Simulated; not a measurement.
# A Hubbard U under G0W0: BaCeO3 (Pm-3m)

Wanted: the sensitivity of G0W0 for BaCeO3 (Pm-3m) to the U on Ce f.

Calculated with an electronic-structure code; G0W0 on a series of starts, plane waves, PAW.

The database entry behind the starting cell is an old determination (1934), so it need not match the best structure at ambient conditions.

In doubt: the elements are of a kind flagged for part-filled d or f shells, though by formal charges that shell is empty here, so the flag may not apply.

## (1) Set-up

The structure is cubic, space group Pm-3m (No. 221). Conventional cell: a = 4.377 Å, b = 4.377 Å, c = 4.377 Å, α = 90.00°, β = 90.00°, γ = 90.00°. Nearest to Ba lie 12 O at 3.10 Å. Ce has 6 O at 2.19 Å nearest. O has 2 Ce at 2.19 Å and 4 Ba at 3.10 Å nearest. Farther neighbours and most contacts between anions are not listed.

The cell and positions come from the Crystallography Open Database and are kept as given unless a step says otherwise. Spin-orbit coupling is left out unless a step names it. The default PAW set here is soft_2. Its files were made with PBE.

## (2) Start LDA

G0W0 replaces the xc potential by the self-energy, built once from these orbitals. Only a window of levels is corrected, while the sums run over the empty bands that the input names.

This step: G0W0 on LDA, plane waves, PAW.

File input.yaml:

```yaml
crystal:
  lattice:
    - [4.377, 0.0, 0.0]
    - [0.0, 4.377, 0.0]
    - [0.0, 0.0, 4.377]
  atoms:
    - { symbol: Ba, position: [0.0, 0.0, 0.0] }
    - { symbol: Ce, position: [0.5, 0.5, 0.5] }
    - { symbol: O, position: [0.5, 0.5, 0.0] }
    - { symbol: O, position: [0.0, 0.5, 0.5] }
    - { symbol: O, position: [0.5, 0.0, 0.5] }
kpoints:
  mp_grid: { grid: [4, 4, 4] }
hamiltonian:
  xc: lda
scf:
  occupations: { method: fixed }
gw:
  n_empty_bands: 349
  ecut_chi: 150
  qp_bands: [v2, c2]
  qp_kpoints: band_edges
  screening: { model: contour_deformation }
```

Command:

```
$ dft run input.yaml --threads 3 --pin off --max-ram 64512MiB --backend cuda --events-out ev --progress --plain --runs-dir out --devices 1 --max-vram 24GiB  # rebuilt from the run's record
```

Numbers of over 12 decimals in the logs are rounded to 6 here.

The log of the run:

```text
GPUs: using 1 of 1 available (devices: 1).
Engine: dft, x86_64-unknown-linux-gnu
Pseudopotentials: kind: paw
Pseudopotential: Ba, paw, valence charge 10, recommended cutoff 420 eV (normal), Ba.paw
Pseudopotential: Ce, paw, valence charge 12, recommended cutoff 420 eV (normal), Ce.paw
Pseudopotential: O, paw, valence charge 6, recommended cutoff 420 eV (normal), O.paw
Functional definition: SPW92
  exchange = slater_x
  correlation = pw_c
device memory: the entry about to start is reckoned to put 0.7 GiB on a device that reports 64.9 GiB free (of which the cap on the GPU budget leaves the run 24.0 GiB)
GPU FFT provider: cuFFT
GPU libraries: cuBLAS 13.8.2, cuFFT 12.4.0, cuSOLVER 12.3.4
Crystal: 5 atoms, lattice volume = 83.855 Å³
Basis set: ecut = 420 eV, 1647 PW (Γ)
Bands: 25, of which v1, the nominal top of the filled ones, is band 20 counted from 1 (19 counted from 0)
Symmetry: 48 space group operations
Space group: Pm-3m (ITA 221), of the structure as read, at distance tolerance 4.4e-5 Å
k-points: 10 of 64
Non-local potential: Ba, projectors of the file, l = 0: 3, l = 1: 2, l = 2: 2, l = 3: 2
Non-local potential: Ce, projectors of the file, l = 0: 3, l = 1: 2, l = 2: 2, l = 3: 3
Non-local potential: O, projectors of the file, l = 0: 2, l = 1: 2, l = 2: 1
PAW form: soft (Blöchl's): semilocal exchange-correlation on the pseudo side does not see the compensation charge
PAW frozen core: Ba, regenerated for the run's functional, and the local potential with it (the file was generated under x = pbe(κ = 0.804, μ = 0.219515), c = pbe(β = 0.066725))
PAW frozen core: Ce, regenerated for the run's functional, and the local potential with it (the file was generated under x = pbe(κ = 0.804, μ = 0.219515), c = pbe(β = 0.066725))
PAW frozen core: O, regenerated for the run's functional, and the local potential with it (the file was generated under x = pbe(κ = 0.804, μ = 0.219515), c = pbe(β = 0.066725))
PAW one-centre angular grid: Ba, 194 points (default); XC on 64 Gauss nodes
PAW one-centre angular grid: Ce, 590 points (default); XC on 64 Gauss nodes
PAW one-centre angular grid: O, 110 points (default); XC on 64 Gauss nodes
Initial density: superposition of atomic densities (neutral atoms: chi_scale 0, normalization atom), corrected by the library's trained network
Initial wavefunctions: pseudopotential atomic-orbital guess
GPU buffer pool allocated for 27000 grid points (all kernels)
GPU transforms: local potential and band sums: pruned to the plane-wave sphere, on 30×30×30
Functional: x = slater, c = lda
SCF iter   1: F=—  HF=-13851.282857 eV  |F-HF|=—  |Δ(HF+E_count)|=         —  Δρ=1.95e-2  dr2=3.23e-1  ethr=1.77e-3  ⟨swp⟩=4.4  Hψ=1109  notcnv=0  defer=11
preconditioner: auto → Resta (q_TF=auto, 2.412 Å⁻¹)  ε∞=6.4  [insulator: Δε(μ)=2.132 eV  Ē_g=10.450 eV  n_scr=18 (ndim 8)  ℏωp=24.3 eV  f_vac=0.003  ε∞_Penn≈6.4]
SCF iter   2: F=—  HF=-13851.267851 eV  |F-HF|=—  |Δ(HF+E_count)|=   1.50e-2  Δρ=1.67e-2  dr2=2.30e-1  ethr=8.09e-4  ⟨swp⟩=3.0  Hψ=536  notcnv=0  defer=17
SCF iter   3: F=—  HF=-13851.231227 eV  |F-HF|=—  |Δ(HF+E_count)|=   3.66e-2  Δρ=2.73e-3  dr2=5.14e-3  ethr=5.74e-4  ⟨swp⟩=2.9  Hψ=417  notcnv=0  defer=10
SCF iter   4: F=—  HF=-13851.229669 eV  |F-HF|=—  |Δ(HF+E_count)|=   1.56e-3  Δρ=1.14e-3  dr2=9.63e-4  ethr=1.29e-5  ⟨swp⟩=3.2  Hψ=480  notcnv=0  defer=22
SCF iter   5: F=—  HF=-13851.229544 eV  |F-HF|=—  |Δ(HF+E_count)|=   1.26e-4  Δρ=6.48e-4  dr2=3.87e-4  ethr=2.41e-6  ⟨swp⟩=2.9  Hψ=449  notcnv=0  defer=20
SCF iter   6: F=—  HF=-13851.229487 eV  |F-HF|=—  |Δ(HF+E_count)|=   5.67e-5  Δρ=1.03e-4  dr2=1.00e-5  ethr=9.68e-7  ⟨swp⟩=2.0  Hψ=320  notcnv=0  defer=22
SCF iter   7: F=—  HF=-13851.229485 eV  |F-HF|=—  |Δ(HF+E_count)|=   1.55e-6  Δρ=1.67e-5  dr2=2.92e-7  ethr=2.51e-8  ⟨swp⟩=2.0  Hψ=409  notcnv=0  defer=1
[...]
k-point 9: bands = [... 16 lower, 7.3917, 8.8366, 8.8366, 8.8366, 11.8311, 11.9472, 11.9472, 11.9472, ... 1 higher]
--- G₀W₀: contour deformation, 6 samples at zero and on the imaginary axis and 1 off it, 64 q-points, 349 empty bands' worth ---
  eigenvalues of the whole cell's RPA ε∞ on this k-mesh (on a slab, of 1 + 4πα/V) = 5.1188, 5.1188, 5.1188; static W/v taken at q = 0 is 0.195359
  bands read: the sum over 369 bands ends inside a degenerate multiplet in 1 slot, whose members it reads at an even weight; the widest, k=5: bands 369 to 370 (counted from 1) at 1/2 each
  gw.qp_kpoints: band_edges: 10 of 10 stored k-points solved, in 1 pass; an edge of the gap read off the rows below is read off those points alone
  `?` marks the rows in doubt; gw_qp.tsv's column doubts and the gw_qp event give each row's grounds
    ik  band        ε_KS         Σx   Σc(E_QP)       V_xc       Z   E_QP_lin       E_QP  E_QP is
     0    19      9.4749   -27.3327     3.2003   -24.2191  0.7189     9.5615     9.5617  root
     0    20      9.4749   -27.3327     3.2003   -24.2191  0.7189     9.5615     9.5617  root
     0    21     11.9125   -22.6315   -13.1840   -37.9611  0.5848    14.5144    14.0581  root ?
     0    22     12.4286   -23.5687   -12.7649   -38.3747  0.5729    14.8949    14.4697  root ?
     1    19      9.3784   -27.4901     3.0362   -24.6235  0.7149     9.5476     9.5480  root
     1    20      9.3784   -27.4901     3.0362   -24.6235  0.7149     9.5476     9.5480  root
     1    21     11.8659   -22.1822   -12.8884   -37.2264  0.5913    14.4486    14.0216  root ?
     1    22     12.2183   -22.7286   -12.4475   -37.2494  0.5896    14.7315    14.2915  root ?
     2    19      9.3051   -27.6667     2.9089   -24.9972  0.7115     9.5436     9.5445  root
     2    20      9.3051   -27.6667     2.9089   -24.9972  0.7115     9.5436     9.5445  root
     2    21     11.8282   -21.9333   -12.7236   -36.8219  0.5953    14.4045    13.9932  root ?
     2    22     12.1335   -23.0730   -12.5781   -37.7805  0.5899    14.7090    14.2630  root ?
     3    19      8.4488   -24.7513     4.2257   -20.1398  0.7193     8.0600     8.0631  root
     3    20      9.3077   -27.6354     2.9028   -24.9713  0.7117     9.5454     9.5463  root
     3    21     11.8741   -22.3341   -12.9594   -37.4490  0.5896    14.4631    14.0296  root ?
     3    22     12.0869   -22.6210   -12.4595   -37.2272  0.5948    14.6600    14.2337  root ?
     4    19      8.4481   -24.5009     4.2214   -19.9177  0.7162     8.0836     8.0863  root
     4    20      9.2591   -27.7869     2.8108   -25.2669  0.7091     9.5487     9.5500  root
     4    21     11.8740   -22.3550   -12.9605   -37.4710  0.5895    14.4632    14.0295  root ?
     4    22     12.0251   -22.9644   -12.6165   -37.7724  0.5938    14.6527    14.2166  root ?
     5    19      8.7927   -24.8310     4.3488   -20.1007  0.7183     8.4084     8.4112  root
     5    20      9.2314   -27.9087     2.7458   -25.4909  0.7073     9.5578     9.5594  root
     5    21     11.9072   -22.6273   -13.1416   -37.9148  0.5854    14.5053    14.0532  root ?
     5    22     11.9664   -23.1551   -12.7123   -38.0970  0.5940    14.6367    14.1959  root ?
     6    19      8.2927   -24.3743     4.2300   -19.7496  0.7177     7.8945     7.8979  root
     6    20      8.4227   -26.2869     3.9247   -22.2824  0.7098     8.3429     8.3431  root
     6    21     11.8647   -22.2500   -12.9067   -37.3144  0.5909    14.4511    14.0225  root ?
     6    22     12.0714   -22.6510   -12.3948   -37.2014  0.5961    14.6494    14.2270  root ?
     7    19      8.3941   -24.3798     4.1885   -19.8490  0.7145     8.0494     8.0518  root
     7    20      8.3950   -24.2931     4.1789   -19.7517  0.7167     8.0298     8.0326  root
     7    21     11.8678   -22.3138   -12.9178   -37.3888  0.5904    14.4551    14.0249  root ?
     7    22     12.0014   -22.9449   -12.5760   -37.7240  0.5952    14.6361    14.2044  root ?
     8    19      8.3804   -24.3508     4.1568   -19.8502  0.7155     8.0342     8.0367  root
     8    20      8.8147   -24.8984     4.3496   -20.1733  0.7184     8.4364     8.4392  root
     8    21     11.8719   -22.4104   -12.9896   -37.5585  0.5891    14.4663    14.0304  root ?
     8    22     11.9568   -23.1193   -12.6689   -38.0206  0.5948    14.6259    14.1892  root ?
     9    19      8.8366   -24.9694     4.3512   -20.2492  0.7184     8.4650     8.4676  root
     9    20      8.8366   -24.9694     4.3512   -20.2492  0.7184     8.4650     8.4676  root
     9    21     11.8311   -22.1454   -12.8300   -37.1459  0.5932    14.4219    14.0017  root ?
     9    22     11.9472   -23.0839   -12.6249   -37.9438  0.5957    14.6149    14.1822  root ?
[key lines of the parts left out:]
SCF converged after 8 iterations
Free energy (F): -13851.229485 eV
Fermi energy:    9.474926 eV
```

Elapsed: 9.3 s, on 1 × NVIDIA H100 80GB HBM3 (shared by 3 runs) with 3 threads of AMD EPYC 7R13 (Zen 3), shared host; peak memory 1.4 GiB; 15 s of CPU time.

The column dr2 measures how far the density is from self-consistency, as an energy; F and HF (Harris–Foulkes) agree once it is small.

This step gave:

| Quantity | Value |
| --- | --- |
| bands summed | 369 |
| RPA ε∞ on this mesh (eigenvalues) | 5.119, 5.119, 5.119 |
| plane waves in the screening matrix | 365 |
| q-points in the mesh | 64 |
| G0W0 gap on the mesh | 4.431 eV |
| k of the valence top | 0, 0, 0 |
| k of the conduction bottom | 0, 0, -0.5 |
| starting gap on the mesh | 2.353 eV |
| Z at the valence top | 0.7189 |
| Z at the conduction bottom | 0.5953 |
| least direct G0W0 gap on the computed points | 4.449 eV |

The gap on the mesh goes from 2.35 eV to 4.43 eV, a correction of +2.08 eV. The program marks an edge row as in doubt. Between the two edge states, bare exchange in place of the xc potential would open the gap by 18.00 eV, and correlation takes back 15.92 eV.

## (3) Start LDA+U(Ce-f,3)

A Hubbard term shifts the chosen shell in the start, and with it the screening and the orbitals.

This step: G0W0 on LDA+U, plane waves, PAW.

input.yaml, as its differences from that of step 2:

```diff
@@ -15,2 +15,3 @@
   xc: lda
+  hubbard: { sites: [{ species: Ce, l: f, u_eff: 3.0 }] }
 scf:
```

The log of the run:

```text
Ba: projections on atomic orbitals take those of the free atom [Kr 4d10] 5s2 5p6 6s2, of charge +0.00 (hamiltonian.pseudopotentials.projection_atoms); the dataset's partial waves leave at most 9.7e-6 of an orbital's norm unspanned inside its sphere
Ce: projections on atomic orbitals take those of the free atom [Kr 4d10] 4f1 5s2 5p6 5d1 6s2, of charge +0.00 (hamiltonian.pseudopotentials.projection_atoms); the dataset's partial waves leave at most 1.4e-5 of an orbital's norm unspanned inside its sphere
O: projections on atomic orbitals take those of the free atom [He] 2s2 2p4, of charge +0.00 (hamiltonian.pseudopotentials.projection_atoms); the dataset's partial waves leave at most 1.9e-8 of an orbital's norm unspanned inside its sphere
GPUs: using 1 of 1 available (devices: 1).
[...]
GPU FFT provider: cuFFT
GPU libraries: cuBLAS 13.8.2, cuFFT 12.4.0, cuSOLVER 12.3.4
Crystal: 5 atoms, lattice volume = 83.855 Å³
Basis set: ecut = 420 eV, 1647 PW (Γ)
[...]
3    19      8.5070   -24.6879     4.2314   -20.0082  0.7257     8.0549     8.0587  root
     3    20      9.3683   -27.6096     3.1256   -24.4744  0.7201     9.3587     9.3587  root
     3    21     12.4787   -22.6238   -12.1379   -36.4306  0.5902    14.3371    14.1476  root ?
     3    22     12.5349   -22.5605   -11.7563   -36.0540  0.5981    14.4723    14.2721  root ?
[...]
8    19      8.4811   -24.3612     4.2082   -19.7162  0.7232     8.0408     8.0444  root
     8    20      8.9001   -24.9336     4.3453   -20.1652  0.7250     8.4738     8.4770  root
     8    21     12.3366   -23.9660   -10.8918   -36.7471  0.6135    14.4322    14.2259  root ?
     8    22     12.3366   -23.9660   -10.8918   -36.7471  0.6135    14.4322    14.2259  root ?
     9    19      8.9222   -25.0057     4.3475   -20.2417  0.7250     8.5027     8.5058  root
     9    20      8.9222   -25.0057     4.3475   -20.2417  0.7250     8.5027     8.5058  root
     9    21     12.2219   -23.1261   -10.3071   -35.3269  0.6281    14.3026    14.1156  root ?
     9    22     12.2219   -23.1261   -10.3071   -35.3269  0.6281    14.3026    14.1156  root ?
[key lines of the parts left out:]
SCF converged after 11 iterations
Free energy (F): -13849.912691 eV
Fermi energy:    9.496254 eV
```

Run time: 8.5 s. Hardware: 1 × NVIDIA H100 80GB HBM3 (shared by 3 runs) with 3 threads; peak memory 1.4 GiB.

Numbers from this step:

```
bands summed                                 : 369
RPA ε∞ on this mesh (eigenvalues)            : 4.903, 4.903, 4.903
plane waves in the screening matrix          : 365
q-points in the mesh                         : 64
G0W0 gap on the mesh                         : 4.689 eV
k of the valence top                         : 0, 0, 0
k of the conduction bottom                   : 0, 0, -0.5
starting gap on the mesh                     : 2.726 eV
Z at the valence top                         : 0.7258
Z at the conduction bottom                   : 0.5956
least direct G0W0 gap on the computed points : 4.747 eV
```

Against the run with 4×4×4 mesh, 349 empty bands, screening to 150 eV on LDA, the gap moves by +0.26 eV, while the start moved by +0.37 eV.

## (4) Start LDA+U(Ce-f,4)

input.yaml, as its differences from that of step 3:

```diff
@@ -15,3 +15,3 @@
   xc: lda
-  hubbard: { sites: [{ species: Ce, l: f, u_eff: 3.0 }] }
+  hubbard: { sites: [{ species: Ce, l: f, u_eff: 4.0 }] }
 scf:
```

The log of the run:

```text
[...]
GPUs: using 1 of 1 available (devices: 1).
[...]
GPU FFT provider: cuFFT
GPU libraries: cuBLAS 13.8.2, cuFFT 12.4.0, cuSOLVER 12.3.4
Crystal: 5 atoms, lattice volume = 83.855 Å³
Basis set: ecut = 420 eV, 1647 PW (Γ)
Bands: 25, of which v1, the nominal top of the filled ones, is band 20 counted from 1 (19 counted from 0)
Symmetry: 48 space group operations
[...]
k-points: 10 of 64
[...]
8    22     12.4387   -24.0496   -10.6775   -36.4808  0.6153    14.3612    14.1924  root ?
     9    19      8.9501   -25.0146     4.3445   -20.2390  0.7271     8.5158     8.5190  root
     9    20      8.9501   -25.0146     4.3445   -20.2390  0.7271     8.5158     8.5190  root
     9    21     12.3158   -23.0936   -10.1908   -35.0346  0.6291    14.2193    14.0661  root ?
     9    22     12.3158   -23.0936   -10.1908   -35.0346  0.6291    14.2193    14.0661  root ?
[key lines of the parts left out:]
SCF converged after 11 iterations
Free energy (F): -13849.516739 eV
Fermi energy:    9.507104 eV
```

The job ended after 8.7 s (1 × NVIDIA H100 80GB HBM3 (shared by 3 runs) with 3 threads; peak memory 1.4 GiB; 14 s of CPU time).

Numbers from this step:

```
bands summed                                 : 369
RPA ε∞ on this mesh (eigenvalues)            : 4.842, 4.842, 4.842
plane waves in the screening matrix          : 365
G0W0 gap on the mesh                         : 4.705 eV
k of the valence top                         : 0, 0, 0
k of the conduction bottom                   : -0.5, -0.5, -0.5
starting gap on the mesh                     : 2.809 eV
least direct G0W0 gap on the computed points : 4.819 eV
```

Against the run with 4×4×4 mesh, 349 empty bands, screening to 150 eV on LDA+U(Ce-f,3), the gap moves by +0.016 eV, while the start moved by +0.08 eV.

## (5) Start LDA+U(Ce-f,10)

input.yaml, as its differences from that of step 4:

```diff
@@ -15,3 +15,3 @@
   xc: lda
-  hubbard: { sites: [{ species: Ce, l: f, u_eff: 4.0 }] }
+  hubbard: { sites: [{ species: Ce, l: f, u_eff: 10.0 }] }
 scf:
```

The log of the run:

```text
[...]
GPUs: using 1 of 1 available (devices: 1).
[...]
GPU FFT provider: cuFFT
GPU libraries: cuBLAS 13.8.2, cuFFT 12.4.0, cuSOLVER 12.3.4
Crystal: 5 atoms, lattice volume = 83.855 Å³
Basis set: ecut = 420 eV, 1647 PW (Γ)
Bands: 25, of which v1, the nominal top of the filled ones, is band 20 counted from 1 (19 counted from 0)
Symmetry: 48 space group operations
[...]
k-points: 10 of 64
[...]
1    22     13.6509   -24.7972   -10.2225   -35.9677  0.6167    14.6440    14.5988  root
[...]
9    19      9.1064   -25.0394     4.3149   -20.2214  0.7376     8.5996     8.6033  root
     9    20      9.1064   -25.0394     4.3149   -20.2214  0.7376     8.5996     8.6033  root
     9    21     13.1667   -22.2532    -9.1747   -32.2413  0.6551    14.0050    13.9800  root
     9    22     13.1667   -22.2532    -9.1747   -32.2413  0.6551    14.0050    13.9800  root
[key lines of the parts left out:]
SCF converged after 10 iterations
Free energy (F): -13847.608147 eV
Fermi energy:    9.616319 eV
```

Elapsed: 16 s, on 1 × NVIDIA H100 80GB HBM3 (shared by 3 runs) with 3 threads; peak memory 1.4 GiB; 16 s of CPU time.

This step gave:

- bands summed: 369
- RPA ε∞ on this mesh (eigenvalues): 4.601, 4.601, 4.601
- plane waves in the screening matrix: 365
- G0W0 gap on the mesh: 4.806 eV
- k of the valence top: 0, 0, 0
- k of the conduction bottom: 0, 0, 0
- starting gap on the mesh: 3.409 eV
- least direct G0W0 gap on the computed points: 4.806 eV

Against the run with 4×4×4 mesh, 349 empty bands, screening to 150 eV on LDA+U(Ce-f,4), the gap moves by +0.10 eV, while the start moved by +0.60 eV.

## (6) The series

All with 4×4×4 mesh, 349 empty bands, screening to 150 eV. Times are wall times on 1 × NVIDIA H100 80GB HBM3 (shared by 3 runs) with 3 threads of AMD EPYC 7R13 (Zen 3), shared host, good to a factor of about two.

```csv
U on Ce f (eV),starting gap (eV),G0W0 gap (eV),shift (eV),mean RPA ε∞,time
0,2.35,4.43,+2.08,5.12,9.3 s
3,2.73,4.69,+1.96,4.90,8.5 s
4,2.81,4.71,+1.90,4.84,8.7 s
10,3.41,4.81,+1.40,4.60,16 s
```

## (7) Outcome

```
LDA            : start 2.35 eV, G0W0 4.43 eV
LDA+U(Ce-f,3)  : start 2.73 eV, G0W0 4.69 eV
LDA+U(Ce-f,4)  : start 2.81 eV, G0W0 4.71 eV
LDA+U(Ce-f,10) : start 3.41 eV, G0W0 4.81 eV
known limits   : not at the basis limit; f levels unsure; no spin polarisation; f levels unsure; no spin-orbit coupling
```

**Reading.** From 0 to 10 eV the starting gap changes by +1.06 eV and the G0W0 gap by +0.37 eV, while the mean ε∞ goes from 5.12 to 4.60. Between LDA+U(Ce-f,4) and LDA+U(Ce-f,10) the G0W0 conduction edge passes to a state of another character (Σx -23.1 against -7.9 eV), so the series joins unlike states. Near the crossing the other state may lie outside the window of levels solved, and the gap is then an upper bound. Bands and cutoff are finite, so the gap is not at the basis limit. The miss can reach some tenths of an eV and take either sign; the mesh is an error of its own. This is the ideal cubic cell; many perovskites, halides above all, are cubic only on average, and local tilts or off-centring can widen the gap. Empty 4f levels lie among the conduction bands. Their place in the start is unsure; it enters the screening, and the edge itself where they lie low. The runs have no spin polarisation. For a closed low-spin shell that is the natural state; where a d or f shell is open it is a constraint, and the gap is then not the crystal's own. The compound holds f electrons or empty f levels, where one-shot G0W0 is unsure. The many-body steps are scalar-relativistic: spin-orbit coupling is not in them. The program marks a band-edge row as in doubt, so the gap is less sure than its digits.

[Paths, hosts, dates, memory and timing lines, banners, echoed tables and standing remarks are left out of the program output.]

[Logs are printed without paths, hosts, clocks, repeated set-up lines and the standing remarks that a program may print on its own settings, such as how far it seeks lower states.]

[Runs of the session that timed out or met a known fault of the program may be left out.]

[Cells called generated may have been cut or substituted from an entry of the Crystallography Open Database or the Materials Project.]

[Hosts, paths, dates, database ids (printed as entryN), source tags and the programs' standing remarks are cut or masked in the printed files.]
